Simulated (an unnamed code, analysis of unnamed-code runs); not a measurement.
# Preparing Li9S3N (Pm-3m) as a host crystal, part 2 of 2

Aim: the runs on the perfect crystal Li9S3N (Pm-3m) that a defect calculation needs first.

unnamed code; plane-wave PAW DFT, PBEsol; single point of the host's primitive cell on a dense mesh (the session's first sound run).

So far: The structure; Primitive cell on a dense mesh; Self-consistent run; Defect free supercell relaxed from its symmetric sites.

### 5. Defect free supercell relaxed from displaced atoms

This step: plane-wave PAW DFT, PBEsol; relaxation of the defect-free supercell from random displacements, a test of the host's stability (unnamed code).

Contents of pristine.rattled/input.yaml:

```yaml
crystal:
  lattice:
    - [-5.4547280184, 5.4547280184, 5.4547280184]
    - [5.4547280184, -5.4547280184, 5.4547280184]
    - [5.4547280184, 5.4547280184, -5.4547280184]
  atoms:
    - { symbol: Li, position: [0.0, 0.2830372633, 0.5] }
    - { symbol: Li, position: [0.0, 0.7830372633, 0.0] }
    - { symbol: Li, position: [0.5, 0.2830372633, 0.0] }
    - { symbol: Li, position: [0.5, 0.7830372633, 0.5] }
    - { symbol: Li, position: [0.2169627367, 0.2169627367, 0.2169627367] }
    - { symbol: Li, position: [0.2169627367, 0.7169627367, 0.7169627367] }
    - { symbol: Li, position: [0.7169627367, 0.2169627367, 0.7169627367] }
    - { symbol: Li, position: [0.7169627367, 0.7169627367, 0.2169627367] }
    - { symbol: Li, position: [0.2830372633, 0.2830372633, 0.7830372633] }
    - { symbol: Li, position: [0.2830372633, 0.7830372633, 0.2830372633] }
    - { symbol: Li, position: [0.7830372633, 0.2830372633, 0.2830372633] }
    - { symbol: Li, position: [0.7830372633, 0.7830372633, 0.7830372633] }
    - { symbol: Li, position: [0.0, 0.2169627367, 0.0] }
    - { symbol: Li, position: [0.0, 0.7169627367, 0.5] }
    - { symbol: Li, position: [0.5, 0.2169627367, 0.5] }
    - { symbol: Li, position: [0.5, 0.7169627367, 0.0] }
    - { symbol: Li, position: [0.2169627367, 0.0, 0.0] }
    - { symbol: Li, position: [0.2169627367, 0.5, 0.5] }
    - { symbol: Li, position: [0.7169627367, 0.0, 0.5] }
    - { symbol: Li, position: [0.7169627367, 0.5, 0.0] }
    - { symbol: Li, position: [0.0, 0.0, 0.7830372633] }
    - { symbol: Li, position: [0.0, 0.5, 0.2830372633] }
    - { symbol: Li, position: [0.5, 0.0, 0.2830372633] }
    - { symbol: Li, position: [0.5, 0.5, 0.7830372633] }
    - { symbol: Li, position: [0.0, 0.0, 0.5] }
    - { symbol: Li, position: [0.0, 0.5, 0.0] }
    - { symbol: Li, position: [0.5, 0.0, 0.0] }
    - { symbol: Li, position: [0.5, 0.5, 0.5] }
    - { symbol: Li, position: [0.2830372633, 0.0, 0.5] }
    - { symbol: Li, position: [0.2830372633, 0.5, 0.0] }
    - { symbol: Li, position: [0.7830372633, 0.0, 0.0] }
    - { symbol: Li, position: [0.7830372633, 0.5, 0.5] }
    - { symbol: Li, position: [0.0, 0.0, 0.2169627367] }
    - { symbol: Li, position: [0.0, 0.5, 0.7169627367] }
    - { symbol: Li, position: [0.5, 0.0, 0.7169627367] }
    - { symbol: Li, position: [0.5, 0.5, 0.2169627367] }
    - { symbol: S, position: [0.25, 0.25, 0.5] }
    - { symbol: S, position: [0.25, 0.75, 0.0] }
    - { symbol: S, position: [0.75, 0.25, 0.0] }
    - { symbol: S, position: [0.75, 0.75, 0.5] }
    - { symbol: S, position: [0.0, 0.25, 0.75] }
    - { symbol: S, position: [0.0, 0.75, 0.25] }
    - { symbol: S, position: [0.5, 0.25, 0.25] }
    - { symbol: S, position: [0.5, 0.75, 0.75] }
    - { symbol: S, position: [0.25, 0.0, 0.75] }
    - { symbol: S, position: [0.25, 0.5, 0.25] }
    - { symbol: S, position: [0.75, 0.0, 0.25] }
    - { symbol: S, position: [0.75, 0.5, 0.75] }
    - { symbol: "N", position: [0.0, 0.0, 0.0] }
    - { symbol: "N", position: [0.0, 0.5, 0.5] }
    - { symbol: "N", position: [0.5, 0.0, 0.5] }
    - { symbol: "N", position: [0.5, 0.5, 0.0] }
basis:
  ecutwfc: 420
  xc_grid: 2
hamiltonian:
  xc: pbesol
kpoints:
  mp_grid: { grid: [1, 1, 1] }
scf:
  occupations: { method: fermi_dirac, width: 0.01 }
  max_iter: 80
output:
  forces: true
relax:
  f_tol: 0.01
  max_steps: 120
  random_displacement: { amplitude: 0.08, seed: 57 }
checkpoint:
  write: "../pristine.rattled.run"
  compress: false
  write_wavefunctions: false
  write_every: 100000
```

The run is started by

```sh
$ dft run input.yaml --threads 4 --pin off --max-ram 7536MiB --backend cpu --events-out ev --progress --plain --runs-dir out
```

Numbers of over 12 decimals in the logs are rounded to 6 here.

What it wrote:

```text
[...]
Crystal: 52 atoms, lattice volume = 649.201 Å³
Basis set: ecut = 420 eV, 12695 PW (Γ), exchange–correlation on 128×128×128 points (8 copies of the dense FFT grid, shifted against one another)
Bands: 152, of which v1, the nominal top of the filled ones, is band 100 counted from 1 (99 counted from 0)
Symmetry: 1 space group operations
k-points: 1
[...]
SCF iter   1: F=—  HF=-19494.291650 eV  |F-HF|=—  |Δ(HF+E_count)|=         —  Δρ=4.11e-3  dr2=1.21e-1  ethr=1.77e-3  ⟨swp⟩=6.0  Hψ=652  notcnv=0  defer=36
[...]
SCF iter   7: F=-19494.219633 eV  HF=-19494.219634 eV  |F-HF|=3.51e-7  |Δ(HF+E_count)|=   1.42e-6  Δρ=4.90e-6  dr2=4.03e-7  ethr=1.25e-9  ⟨swp⟩=4.0  Hψ=324  notcnv=0
SCF 1 converged in 7 iterations: F = -19494.219633 eV  dr2 = 4.03e-7
[...]
relax step   1: F+E_penalty+E_count = -19494.21963341 eV  Δ(F+E_penalty+E_count) = +0.000e0 eV  max|allowed force component| = 7.929e-1 eV/Å  Δτ_max = 0.0000 Å  (7 SCF iters, dr2 threshold 2.50e-6 eV, accepted)
[... the SCF cycles and remarks between the steps are left out from here to the last step ...]
relax step   2: F+E_penalty+E_count = -19494.86244202 eV  Δ(F+E_penalty+E_count) = -6.428e-1 eV  max|allowed force component| = 3.719e-1 eV/Å  Δτ_max = 0.1256 Å  (6 SCF iters, dr2 threshold 3.93e-5 eV, accepted)
relax step   3: F+E_penalty+E_count = -19495.04234463 eV  Δ(F+E_penalty+E_count) = -1.799e-1 eV  max|allowed force component| = 9.128e-3 eV/Å  Δτ_max = 0.0605 Å  (6 SCF iters, dr2 threshold 8.64e-6 eV, accepted)
[...]
SCF iter   7: F=-19495.042345 eV  HF=-19495.042345 eV  |F-HF|=0.00e0  |Δ(HF+E_count)|=    0.00e0  Δρ=1.80e-9  dr2=1.94e-14  ethr=1.00e-12  ⟨swp⟩=1.0  Hψ=260  notcnv=0
SCF 4 converged in 7 iterations: F = -19495.042345 eV  dr2 = 1.94e-14
relax step   4: F+E_penalty+E_count = -19495.04234467 eV  Δ(F+E_penalty+E_count) = -4.091e-8 eV  max|allowed force component| = 9.136e-3 eV/Å  Δτ_max = 0.0000 Å  (7 SCF iters, accepted)
SCF converged after 7 iterations
Free energy (F): -19495.042345 eV
[...]
Internal energy: -19495.042345 eV  (E = F + TS)
E sigma→0 (E₀):  -19495.042345 eV
Fermi energy:    4.893281 eV
[...]
--- Forces (eV/Å), atoms counted from 1 ---
  atom   1  Li     0.00076601     0.00456289    -0.00013862
  atom   2  Li    -0.00122403     0.00090338    -0.00248497
  atom   3  Li     0.00458565     0.00113822    -0.00123139
  atom   4  Li     0.00132971    -0.00070689     0.00455107
  atom   5  Li    -0.00001387     0.00250999     0.00043188
  atom   6  Li    -0.00312181     0.00163225     0.00035735
  atom   7  Li    -0.00074374     0.00099154    -0.00320687
  atom   8  Li    -0.00103885     0.00098153    -0.00263442
  atom   9  Li    -0.00716138    -0.00316566    -0.00297417
  atom  10  Li     0.00040485     0.00249827    -0.00294853
  atom  11  Li     0.00176999     0.00298446     0.00171759
  atom  12  Li     0.00311743     0.00444616     0.00212678
  atom  13  Li    -0.00153373     0.00281712    -0.00054247
  atom  14  Li     0.00037932     0.00337491     0.00239507
  atom  15  Li    -0.00184527     0.00145908     0.00665975
  atom  16  Li     0.00161077     0.00383564     0.00042425
  atom  17  Li    -0.00035372    -0.00454025    -0.00429289
  atom  18  Li    -0.00220096    -0.00310896    -0.00145181
  atom  19  Li    -0.00114780    -0.00348646     0.00269906
  atom  20  Li    -0.00095670     0.00212404    -0.00289203
  atom  21  Li    -0.00048758    -0.00266752     0.00061457
  atom  22  Li     0.00021916    -0.00240362    -0.00153623
  atom  23  Li     0.00201994    -0.00348125    -0.00913592
  atom  24  Li     0.00387315    -0.00055035     0.00145550
  atom  25  Li    -0.00304462    -0.00218578    -0.00190242
  atom  26  Li    -0.00263901     0.00383598     0.00000198
  atom  27  Li     0.00315518     0.00030639    -0.00306736
  atom  28  Li     0.00457253     0.00007196     0.00411335
  atom  29  Li    -0.00212461     0.00164525     0.00734889
  atom  30  Li    -0.00603038    -0.00211090     0.00343794
  atom  31  Li     0.00129861     0.00115145     0.00017454
  atom  32  Li    -0.00119338    -0.00333239     0.00473108
  atom  33  Li    -0.00239147     0.00008039    -0.00052634
  atom  34  Li     0.00270378    -0.00669124     0.00055841
  atom  35  Li     0.00363027     0.00231548    -0.00722760
  atom  36  Li     0.00388846    -0.00317558     0.00147535
  atom  37  S      0.00072405    -0.00027744    -0.00194018
  atom  38  S     -0.00070454    -0.00133187    -0.00005766
  atom  39  S     -0.00049345    -0.00100272     0.00252547
  atom  40  S      0.00267378     0.00031496    -0.00022823
  atom  41  S      0.00141638     0.00102619     0.00015508
  atom  42  S      0.00020687    -0.00070455    -0.00107283
  atom  43  S     -0.00395713     0.00129517    -0.00017299
  atom  44  S     -0.00035461     0.00012076    -0.00039274
  atom  45  S     -0.00083490    -0.00201097     0.00146901
  atom  46  S      0.00002782     0.00012915    -0.00224579
  atom  47  S      0.00032275     0.00137173     0.00116889
  atom  48  S     -0.00039728    -0.00291667     0.00115426
  atom  49  N     -0.00165658     0.00002240     0.00010204
  atom  50  N      0.00123203    -0.00038712    -0.00042748
  atom  51  N     -0.00524666    -0.00614142    -0.00048107
  atom  52  N      0.00696922     0.00643270     0.00336332
  max |Σ_I F_I| component: 5.73e-7 eV/Å
--- Relaxed structure (4 steps of the walk, 4 accepted, 0 SCFs on fresh bases) ---
  F+E_penalty+E_count = -19495.04234467 eV   max|allowed force component| = 9.136e-3 eV/Å
  atoms:
    - { symbol: Li, position: [0.000471, 0.283854, 0.500031] }
    - { symbol: Li, position: [0.001146, 0.784511, 0.000559] }
    - { symbol: Li, position: [0.500941, 0.283869, 0.000308] }
    - { symbol: Li, position: [0.500603, 0.783689, 0.500650] }
    - { symbol: Li, position: [0.217547, 0.218179, 0.217545] }
    - { symbol: Li, position: [0.217707, 0.718557, 0.717646] }
    - { symbol: Li, position: [0.718409, 0.218553, 0.717650] }
    - { symbol: Li, position: [0.718016, 0.718559, 0.217749] }
    - { symbol: Li, position: [0.284026, 0.284639, 0.784066] }
    - { symbol: Li, position: [0.284364, 0.784577, 0.283529] }
    - { symbol: Li, position: [0.783628, 0.284319, 0.283350] }
    - { symbol: Li, position: [0.783489, 0.783820, 0.783298] }
    - { symbol: Li, position: [0.000856, 0.218392, 0.000421] }
    - { symbol: Li, position: [0.000303, 0.717833, 0.500176] }
    - { symbol: Li, position: [0.500378, 0.217765, 0.500825] }
    - { symbol: Li, position: [0.500587, 0.717847, 0.000218] }
    - { symbol: Li, position: [0.218672, 0.001694, 0.001181] }
    - { symbol: Li, position: [0.218387, 0.501419, 0.501344] }
    - { symbol: Li, position: [0.717943, 0.000744, 0.500930] }
    - { symbol: Li, position: [0.717986, 0.501412, 0.000825] }
    - { symbol: Li, position: [0.001069, 0.000950, 0.783856] }
    - { symbol: Li, position: [0.001499, 0.501215, 0.283927] }
    - { symbol: Li, position: [0.501904, 0.001884, 0.284012] }
    - { symbol: Li, position: [0.501001, 0.500933, 0.783395] }
    - { symbol: Li, position: [0.001449, 0.001927, 0.501568] }
    - { symbol: Li, position: [0.000578, 0.501927, 0.001035] }
    - { symbol: Li, position: [0.501225, 0.000696, 8.559139116648407e-5] }
    - { symbol: Li, position: [0.500541, 0.500105, 0.499689] }
    - { symbol: Li, position: [0.283476, 0.000584, 0.500730] }
    - { symbol: Li, position: [0.283919, 0.501393, 0.001286] }
    - { symbol: Li, position: [0.784108, 0.001231, 0.000636] }
    - { symbol: Li, position: [0.784194, 0.501000, 0.501412] }
    - { symbol: Li, position: [0.000889, 0.001110, 0.217820] }
    - { symbol: Li, position: [0.001717, 0.501013, 0.718101] }
    - { symbol: Li, position: [0.501482, 0.001581, 0.717688] }
    - { symbol: Li, position: [0.501253, 0.500945, 0.217608] }
    - { symbol: S, position: [0.250883, 0.251062, 0.500681] }
    - { symbol: S, position: [0.251185, 0.751422, 0.000825] }
    - { symbol: S, position: [0.751037, 0.251281, 0.000733] }
    - { symbol: S, position: [0.750899, 0.750942, 0.500611] }
    - { symbol: S, position: [0.001015, 0.250981, 0.750511] }
    - { symbol: S, position: [0.001024, 0.751102, 0.250567] }
    - { symbol: S, position: [0.500993, 0.251487, 0.251036] }
    - { symbol: S, position: [0.500958, 0.751296, 0.750793] }
    - { symbol: S, position: [0.250979, 0.001193, 0.750724] }
    - { symbol: S, position: [0.251086, 0.501239, 0.250798] }
    - { symbol: S, position: [0.750847, 0.001146, 0.250520] }
    - { symbol: S, position: [0.751200, 0.501163, 0.750955] }
    - { symbol: N, position: [0.000961, 0.001248, 0.000677] }
    - { symbol: N, position: [0.001004, 0.501139, 0.500739] }
    - { symbol: N, position: [0.501150, 0.001253, 0.500890] }
    - { symbol: N, position: [0.500851, 0.501074, 0.000520] }
```

Elapsed: 5.5 s, on 4 threads of Intel Xeon Platinum 8488C (Sapphire Rapids), shared host; peak memory 0.74 GiB; 19 s of CPU time.

Step by step:

```csv
step,energy less that of the first step (eV),largest force component (eV/Å)
1,0.0000,0.7929
2,-0.6428,0.3719
3,-0.8227,0.0091
4,-0.8227,0.0091
```

The relaxation ends 16 meV an atom lower than the displaced start, with a largest force component of 0.0091 eV/Å.

### 6. Summary of results

```
supercell relaxed in its symmetry less the displaced and relaxed one : 0.000 eV
energy an atom at the zone centre alone less that on the dense mesh  : 0.019 eV
```

**Reading.** Step 5: The energy fell by 0.823 eV from the randomly displaced start; against the sites as typed, Li28 ends farthest off, by 0.01 Å, once the mean shift is taken out. The displaced cell ends within 0.01 eV of the symmetric one relaxed in its symmetry, so no lower structure shows in this supercell. All at zero temperature.

[Logs are printed without paths, hosts, clocks, repeated set-up lines and the standing remarks that a program may print on its own settings, such as how far it seeks lower states.]

[Hosts, paths, dates, database ids (printed as entryN), source tags and the programs' standing remarks are cut or masked in the printed files.]

[Runs of the host that timed out are not shown.]

[For some hosts the program warned that the k-mesh of the response run may be too coarse for force constants and the static dielectric constant; such warnings are not always shown.]
